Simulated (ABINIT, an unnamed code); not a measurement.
## Sr (Strontium): heat capacity C_V against temperature, fitted and tested on a withheld row

System: Sr (Strontium), 1 Sr in the cell, space group Fm-3m. Cell as run: a = 4.257, b = 4.257, c = 4.257 Å, angles 60.0, 60.0, 60.0°, 1 atoms.

Method: DFT PBE, scalar-relativistic, plane waves, PseudoDojo norm-conserving pseudopotentials (ABINIT 10.8.3). Settings shared by all rows: cutoff 28 Ha, 12×12×12 k-mesh, nonlocal form Legendre, Gaussian occupations, smearing width 0.001 Ha, 4×4×4 q-mesh, DOS mesh 13×13×13. These are harmonic frequencies at zero temperature: anharmonic shifts and linewidths and thermal expansion are left out. The cutoff lies under the value recommended for these files.

Harmonic thermodynamic functions per atom, summed over the density of states scaled to three modes an atom; melting is ignored.

Results; the value marked ? is withheld:

| temperature (K) | heat capacity C_V (J/mol-atom/K) |
| --- | --- |
| 0 | 0.00 |
| 50 | 18.06 |
| 100 | 22.90 |
| 200 | ? |
| 300 | 24.70 |
| 400 | 24.81 |
| 500 | 24.86 |
| 600 | 24.88 |
| 700 | 24.90 |
| 800 | 24.91 |
| 900 | 24.92 |
| 1000 | 24.92 |

What heat capacity C_V should the row at temperature = 200 K hold? Fit a suitable law to the other rows.

**Law.** At high temperature the harmonic heat capacity approaches 3R as C_V = 3R (1 − Θ²/20T² + b/T⁴), a parabola in 1/T², with Θ the second-moment Debye temperature. Only rows above 0.85 × 3R are used. In symbols, C_V = c0 + c1 w + c2 w², w = 10⁴/T², with heat capacity C_V in J/mol-atom/K.

**Fit.** Least squares on 9 rows gives c0 = 24.9447, c1 = -2.2045 and c2 = 0.15982.

| temperature (K) | w | computed | fit | computed − fit |
| --- | --- | --- | --- | --- |
| 100 | 1 | 22.90 | 22.900 | 0.000 |
| 300 | 0.11111 | 24.70 | 24.702 | -0.002 |
| 400 | 0.0625 | 24.81 | 24.808 | 0.002 |
| 500 | 0.04 | 24.86 | 24.857 | 0.003 |
| 600 | 0.027778 | 24.88 | 24.884 | -0.004 |
| 700 | 0.020408 | 24.90 | 24.900 | 0.000 |
| 800 | 0.015625 | 24.91 | 24.910 | 0.000 |
| 900 | 0.012346 | 24.92 | 24.918 | 0.002 |
| 1000 | 0.01 | 24.92 | 24.923 | -0.003 |

The intercept, 24.94, stands against 3R = 24.94 J/(mol K). From the linear term, Θ = √(−20 × 10⁴ c1 / c0) = 133 K.

**Prediction.** At temperature = 200 K, w = 0.25, so the law predicts 24.404 J/mol-atom/K. The computed value is 24.41 J/mol-atom/K, within one unit of its last digit of the prediction. The row lies between fitted rows, so this is an interpolation. The miss is of the size of the rounding of the printed values.

Measured cost of this study's runs, whether or not they are used above (ABINIT, PBE, Sr, 1 atom, k-mesh 12×12×12, cutoff 28 Ha), on shared hosts:

| run | q-mesh | hardware | wall time |
| --- | --- | --- | --- |
| single point | – | 4 MPI ranks of Arm Neoverse V2 | 14 s |
| phonons by linear response | 4×4×4 | 4 MPI ranks of Arm Neoverse V2 | 62 min |
| phonon density of states | 4×4×4 | 1 thread of Arm Neoverse V2 | 0.54 s |

Each time is that of one step. Some steps read the files of earlier runs, which need not all be listed here.

[Hosts, paths, dates, database ids (printed as entryN), source tags and the programs' standing remarks are cut or masked in the printed files.]
